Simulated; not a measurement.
# The substitutional impurity Rb_Al in AlN (F-43m) at charge 0, part 2 of 2

Wanted: the geometry of Rb_Al at charge 0 in AlN (F-43m), and the states that it brings. We take a cell of 54 host atoms with 1 Al taken out and 1 Rb put in.

Plane-wave PAW DFT, r2SCAN; relaxation and single points of a defect supercell.

So far: The starting structure; Geometry, r2SCAN.

## Step 3: Single point

Level of this step: plane-wave PAW DFT, r2SCAN; single point of a neutral defect supercell on the structure relaxed with r2SCAN; PAW set soft_1.

The relaxed structure is kept and the sampling changed to a 2×2×2 shifted mesh. This run also reports how far each state near the gap is spread, and the spin density at the nuclei.

The sampling is now a 2×2×2 shifted mesh.

q0_M2.point/input.yaml reads:

```yaml
crystal:
  checkpoint: "../q0_M2.relax.run"
  host: checkpoint
basis:
  ecutwfc: 500
  xc_grid: 2
hamiltonian:
  xc: r2scan
  pseudopotentials: { kind: paw, paw: { folder: soft_1 } }
kpoints:
  mp_grid: { grid: [2, 2, 2], shift: [0.5, 0.5, 0.5] }
magnetization:
  spin_polarized: true
  initial_magnetization: 2
  spin_locking: { lock_magnetization: hard }
scf:
  occupations: { method: fermi_dirac, width: 0.01 }
  max_iter: 80
output:
  forces: true
  eigenvalues: true
  charged_corrections:
    epsilon: 4.64
    static_epsilon: 8.51
    defect_position: [0.333333, 0.666667, 0.666667]
  eigenstates: { localisation: true }
  populations: true
  efg: {}
  band_densities: [{ bands: [v1, v1] }, { bands: [c1, c1] }]
  write_density: true
  write_potential: true
  volumetric_format: npy
checkpoint:
  read: "../q0_M2.relax.run"
  write: "../q0_M2.point.run"
  compress: false
  write_wavefunctions: false
  write_every: 100000
```

Run with:

```
$ dft run input.yaml --threads 4 --pin off --max-ram 7536MiB --backend cpu --events-out ev --progress --plain --runs-dir out
```

Numbers of over 12 decimals in the logs are rounded to 6 here.

Output:

```text
[...]
crystal.checkpoint: the structure is that of <dir>, a `relax` run, at its step 9: its result, under r2scan at a charge of 0 e; 54 atoms read, 0 with a starting moment; crystal.structure_sha256 for this input is
Rb: output.efg is read without spin–orbit coupling, which moves field gradients at and beside such atoms by some per cent and up to a factor of two; PAW files take it under magnetization.noncollinear and magnetization.spin_orbit
[...]
Crystal: 54 atoms, lattice volume = 563.102 Å³
Basis set: ecut = 500 eV, 14331 PW (Γ), exchange–correlation on 144×144×144 points (8 copies of the dense FFT grid, shifted against one another)
Bands: 166, of which v1, the nominal top of the filled ones, is band 111 counted from 1 (110 counted from 0)
Symmetry: 1 space group operations
[...]
k-points: 4 of 8 (time reversal used)
[...]
Stability of the state it starts from, as read at its close in the collinear treatment: not read, because the mixer in use, unlike msr1, does not test its closes by its own steps (another_mixer); its run was given moments
Starting moments: Σ|m| = 2 μB on 54 of 54 sites; this step starts from the density that it was given
[...]
SCF iter   9: F=-27793.980183 eV  HF=-27793.980183 eV  |F-HF|=5.51e-9  |Δ(HF+E_count)|=   5.50e-7  Δρ=2.49e-6 (↑2.28e-6 ↓2.49e-6)  dr2=9.21e-8  dr2_τ=1.28e-9  dr2_m=2.29e-9  M=2.000 μB ∫|m|=2.242 μB  ethr=4.50e-11  ⟨swp⟩=11.2  Hψ=9809  notcnv=0
SCF 1 converged in 9 iterations: F = -27793.980183 eV  dr2 = 9.21e-8
[...]
this state was not tested for a lower state beside it, because the mixer in use, unlike msr1, does not test its closes by its own steps (another_mixer; see scf.mixing.algorithm and scf.lower_state_search)
SCF converged after 9 iterations
Magnetization: 2.0000 μB (112.0000 up, 110.0000 down)
Absolute magnetization: 2.2445 μB (∫|ρ↑−ρ↓|, with the PAW one-centre terms)
[...]
Per-site moments (μB) at R_I (Å): [(-2.109093951919365e-5, 0.780596), (-0.000503564, 0.779931), (8.090969035695203e-6, 0.779931), [... 51 left out ...]
Free energy (F): -27793.980183 eV
[...]
Internal energy: -27793.980183 eV  (E = F + TS)
E sigma→0 (E₀):  -27793.980183 eV
Fermi energy:    8.703250 (↑ 9.761471, ↓ 8.703250) eV
[...]
--- Forces (eV/Å), atoms counted from 1 ---
  atom   1  Al     0.03521458     0.04615805     0.04695968
  atom   2  N     -0.04544116    -0.04367070    -0.04390575
  [... 15 atoms left out ...]
  atom  18  N     -0.12530770    -0.03358892    -0.03333333
  [... 4 atoms left out ...]
  atom  23  Al     0.08404274    -0.05956358     0.08329936
  [... 6 atoms left out ...]
  atom  30  N     -0.03406423    -0.12368183    -0.03414772
  atom  31  Al     0.08265273     0.08289439    -0.05874970
  [... 2 atoms left out ...]
  atom  34  N     -0.03433255    -0.03437937    -0.12396128
  atom  35  Rb     0.15515424     0.15370791     0.15423329
  atom  36  N     -0.07970669    -0.08058237    -0.08103059
  [... 10 atoms left out ...]
  atom  47  Al     0.02503739     0.02405495    -0.00067594
  [... 3 atoms left out ...]
  atom  51  Al     0.02517271     0.00020419     0.02315504
  [... 1 atom left out ...]
  atom  53  Al    -0.05960667     0.08404142     0.08320380
  [... 1 atom left out ...]
  max |Σ_I F_I| component: 2.53e-2 eV/Å
--- PAW observables at the nuclei: V_zz in 10²¹ V/m², potentials from the cell's mean, atoms counted from 1 ---
  [... 34 lines on atoms farther from the defect left out ...]
  atom  18  N  V_zz =    +3.639303   η = 0.0610   by run symmetry: allowed
            electrostatic potential = -517.133563 V   contact ρ = 1413.209037 e/Å³   contact ρ_s (e/Å³): all electrons +0.548287, valence +1.139287
  [... 8 lines on atoms farther from the defect left out ...]
  atom  23  Al V_zz =    -1.939091   η = 0.5838   by run symmetry: allowed
[...]
atom  30  N  V_zz =    +3.644036   η = 0.0607   by run symmetry: allowed
[...]
atom  31  Al V_zz =    -1.937745   η = 0.5844   by run symmetry: allowed
[...]
atom  34  N  V_zz =    +3.642574   η = 0.0609   by run symmetry: allowed
[...]
atom  35  Rb V_zz =    -2.800211   η = 0.0007   by run symmetry: allowed
[...]
atom  36  N  V_zz =    -2.680296   η = 0.0003   by run symmetry: allowed
[...]
atom  47  Al V_zz =    -1.526764   η = 0.2096   by run symmetry: allowed
[...]
atom  51  Al V_zz =    -1.526565   η = 0.2079   by run symmetry: allowed
[...]
atom  53  Al V_zz =    -1.938885   η = 0.5843   by run symmetry: allowed
[...]
--- Band table (eV; the first three rows and the last of 8) ---
[...]
[... further k-points left out ...]
--- Löwdin populations: 54 sites ---
  site symbol       q [e]    m [muB]
     0     Al      1.8856    -0.0000
     1      N      6.0436    -0.0006
  [... 15 atoms left out ...]
    17      N      5.9483     0.5586
  [... 4 atoms left out ...]
    22     Al      1.9080    -0.0012
  [... 6 atoms left out ...]
    29      N      5.9481     0.5590
    30     Al      1.9080    -0.0012
  [... 2 atoms left out ...]
    33      N      5.9482     0.5589
    34     Rb      7.8403     0.0977
    35      N      6.1477     0.0387
  [... 10 atoms left out ...]
    46     Al      1.9075    -0.0176
  [... 3 atoms left out ...]
    50     Al      1.9075    -0.0176
  [... 1 atom left out ...]
    52     Al      1.9080    -0.0012
  [... 1 atom left out ...]
  spilling = 0.008301 (of n_electrons = 222.000000)
--- Band densities, each state counted as filled ---
  window                                       electrons  max residual (eV)  cut levels
  bands: [v1, v1]                    1.000000 + 1.000000             9.3e-5           2
  bands: [c1, c1]                    1.000000 + 1.000000             9.3e-5           1
```

It took 89 s on 4 threads of Arm Neoverse V2, shared host; peak memory 3 GiB.

The column dr2 measures how far the density is from self-consistency, as an energy; F and HF (Harris–Foulkes) agree once it is small.

Under r2SCAN at a 2×2×2 shifted mesh the largest force component on this structure is 0.16 eV/Å, so it isn't at rest in these settings.

From eigenstates.tsv, first k-point; energies on the run's zero. The participation number counts the atoms that a state is spread over, of 54; bands count from 0.

```tsv
spin	band	energy (eV)	occupation	participation	largest share on	share
down	104	6.692	1.00	28.1	N44	0.07
down	105	6.837	1.00	12.5	N20	0.14
down	106	6.885	1.00	15.8	N36	0.18
down	107	6.886	1.00	15.8	N36	0.18
down	108	7.480	1.00	7.4	N36	0.21
down	109	8.255	1.00	4.5	N36	0.44
down	110	9.149	0.00	4.5	N18	0.41
down	111	9.150	0.00	4.5	N30	0.38
down	112	12.048	0.00	46.1	Al9	0.04
down	113	12.175	0.00	46.0	Al9	0.04
down	114	12.176	0.00	46.0	Al9	0.04
up	106	6.627	1.00	22.1	N44	0.10
up	107	6.839	1.00	16.1	N36	0.17
up	108	6.839	1.00	16.1	N36	0.17
up	109	7.552	1.00	5.8	N18	0.28
up	110	7.553	1.00	5.8	N30	0.37
up	111	7.990	1.00	2.6	N36	0.61
up	112	12.029	0.00	46.1	Al9	0.04
up	113	12.162	0.00	46.1	Al9	0.04
up	114	12.162	0.00	46.1	Al9	0.04
up	115	12.263	0.00	51.0	N4	0.03
up	116	12.940	0.00	43.8	Al15	0.04
```

Under r2SCAN at the first k-point of a 2×2×2 shifted mesh, the highest filled state is spin down, spread over 4 of 54 atoms, and the lowest empty one, 0.89 eV above it, is spin down, spread over 4 of 54 atoms.

Valence electrons by atom (Löwdin), nearest atoms first, with the excess over far atoms of the same element, which can also hold differences between inequivalent host sites (the log counts sites from 0):

```tsv
atom	distance from the centre (Å)	electrons	excess
Rb35	0.30	7.840	-
N36	2.12	6.148	0.101
N30	2.39	5.948	-0.099
N34	2.39	5.948	-0.099
N18	2.39	5.948	-0.098
Al53	3.08	1.908	0.027
Al23	3.08	1.908	0.027
Al31	3.08	1.908	0.027
```

The largest moments in the atoms' spheres: N30 0.39, N34 0.39, N18 0.39, Rb35 0.12, N20 0.07, N42 0.07 μB.

Contact couplings A = (2/3) μ0 ge μB gN μN ρs / (2S h), for each element's most abundant magnetic isotope:

```tsv
atom	isotope	distance from the centre (Å)	contact spin density (e/Å³)	A (MHz)
Rb35	85Rb	0.30	1.02	32.8
N30	14N	2.39	0.549	13.1
N34	14N	2.39	0.549	13.1
N18	14N	2.39	0.548	13.1
Al29	27Al	3.18	-0.102	-8.8
Al33	27Al	3.18	-0.102	-8.8
Al17	27Al	3.18	-0.102	-8.8
Al47	27Al	3.16	-0.0922	-8.0
Al21	27Al	3.16	-0.0921	-8.0
Al25	27Al	3.16	-0.0922	-8.0
```

Spin density in the ac plane at fractional y = 0.667, through the centre, with atoms of Al and Rb within 0.45 Å of it.

Ten even steps from '_' (-0.007 e/Å³) to '@' (0.053 e/Å³), each cell a mean:
```
..............................................______
____......................................__________
____........................................__......
__::++--....................................__......
__--@@%%--..::::..............................__....
__::%%@@==..++++--....::........................____
__..--++--__++@@==..................................
......::..__--**::__................................
..........__::++==++##--............................
..............--==**@@++::..........................
....................::--::..........................
....................::::::..........................
..................::++%%**--........................
..................::++@@@@++::......................
......................--==--..__....................
....................______________..................
....................____......____..................
......................__........__..................
........................__....____..::::............
............................______..----............
....................................::::............
..........................................::::......
..........................................----::....
............................................::......
```
Columns run along a (9.3 Å), rows up along c (9.3 Å). Atoms in or near the plane, at fractional coordinates: Al at (0.99, 0.01), Al at (0.00, 0.33), Al at (0.99, 0.67), Al at (0.34, 0.00), Al at (0.33, 0.32), Rb at (0.32, 0.65), Al at (0.67, 0.00), Al at (0.68, 0.33), Al at (0.66, 0.67).

Valence density in the ac plane at fractional y = 0.667, through the centre, with atoms of Al and Rb within 0.45 Å of it. It is the smooth field of the valence electrons, not physical close to the nuclei.

Ten even steps from '0' (0.1 e/Å³) to '9' (2.0 e/Å³), each cell a mean:
```
00000000000000000000000000
10000000000000000000000001
22100000012210000112100001
23210000013331000123310001
23210010012443100135631001
12211244211343210124653100
01111389841122210012443100
00000389894101100001111100
00000169798200000000000000
00000027998300000000000000
12110002465200000112100000
13421000112100000123310000
13553100001110000125631000
12564210001222100024653100
01233210001233210012343100
00111110000222210000111100
00000000000011110000000000
00000000000000000000000000
12110000012100000112100000
13421000123320000123310000
13653100124642000135531000
13564210014663100124653100
01233210002343200012343100
00111110000111100000111100
```
Columns run along a (9.3 Å), rows up along c (9.3 Å). Atoms in or near the plane, at fractional coordinates: Al at (0.99, 0.01), Al at (0.00, 0.33), Al at (0.99, 0.67), Al at (0.34, 0.00), Al at (0.33, 0.32), Rb at (0.32, 0.65), Al at (0.67, 0.00), Al at (0.68, 0.33), Al at (0.66, 0.67).

Electrostatic potential energy in the ac plane at fractional y = 0.667, through the centre, with atoms of Al and Rb within 0.45 Å of it. With pseudopotentials it is smooth inside the atoms' cores, unlike the true potential.

Ten even steps from '0' (-10 eV) to '9' (16 eV), each cell a mean:
```
74147742695257632782367623
11146764222257763221267763
54567777643467776533567776
66677777776567777765677777
66677666787446655663266555
35676422467655411244135212
32566200016776425524555236
83366200001677527962576249
84156400000477633772367425
21156640000267763221367642
43467764201467776543567765
66567776555567777765677767
65236765666777655663256545
35324532246677521244135311
42455512323666513423555225
94257624972466525972466328
86146632794267742783267524
22146763242157763232157752
43456776432367776532466776
76567777765567777765567667
65236655664257655663256544
24314521245225411244135211
42456513523555314424555237
94267624982367517962576339
```
Columns run along a (9.3 Å; values clipped at the 3rd and 97th percentile), rows up along c (9.3 Å). Atoms in or near the plane, at fractional coordinates: Al at (0.99, 0.01), Al at (0.00, 0.33), Al at (0.99, 0.67), Al at (0.34, 0.00), Al at (0.33, 0.32), Rb at (0.32, 0.65), Al at (0.67, 0.00), Al at (0.68, 0.33), Al at (0.66, 0.67).

From the caveats of place-levels on the r2SCAN run of this state at a 2×2×2 shifted mesh, each cut to its opening words:

- charge 0 (2 μB): its alignment with the host at atomic sites is doubtful: the mean over the far sites moves by +0.2635 eV from their farther parts to their nearer, more than [...]
- charge 0 (2 μB): flagged: stability check not made

## Step 4: Results

```yaml
charge: 0
total_moment: 2.00 μB, locked in the input
energy_gained_in_the_first_finished_relaxation_of_this_state_as_set_up: 8.92 eV, from the randomly displaced start
largest_displacement_from_the_ideal_sites: 0.50 Å
neighbours_of_rb35: N 2.31, N 2.31, N 2.31, N 2.42, Al 2.94, Al 2.94, Al 2.94 Å
move_of_rb35_off_its_site: 0.30 Å
highest_filled_state_at_the_first_k_point: spin down, spread over 4 of 54 atoms
lowest_empty_state_at_the_first_k_point: 0.89 eV above it, spin down, spread over 4 of 54 atoms
largest_moment_in_an_atom_s_sphere: 0.39 μB on N30; 2 others come within a tenth of that
```

**Reading.** At charge 0 the cell relaxes by 8.92 eV from its start (a figure that depends in part on that start) in its first finished relaxation; after the last one (r2SCAN) atoms stand up to 0.50 Å from the ideal sites; at the first k-point the highest filled state is spread over 4 of 54 atoms and the lowest empty one lies 0.89 eV above it. place-levels (r2SCAN) holds charge 0 at 2 μB (lowest) and 0 μB (0.57 eV over the lowest), and puts (+1/0) at 1.38 eV and (0/−1) at 2.05 eV above the valence top, with a gap of 3.92 eV. The energy fell by 8.925 eV from the randomly displaced start; against the sites as typed, N30 ends farthest off, by 0.50 Å, once the mean shift is taken out. Keep in mind: r2SCAN makes the gap too small and tends to spread out bound carriers; force components of up to 0.16 eV/Å remain in a run at the final settings.

[Logs are printed without paths, hosts, clocks, repeated set-up lines and the standing remarks that a program may print on its own settings, such as how far it seeks lower states.]

[Hosts, paths, dates, database ids (printed as entryN), source tags and the programs' standing remarks are cut or masked in the printed files.]

[A defect's name tells the site on which it was built; relaxed atoms can leave that site.]

[For some hosts the program warned that the k-mesh of the response run may be too coarse for force constants and the static dielectric constant; such warnings are not shown here.]
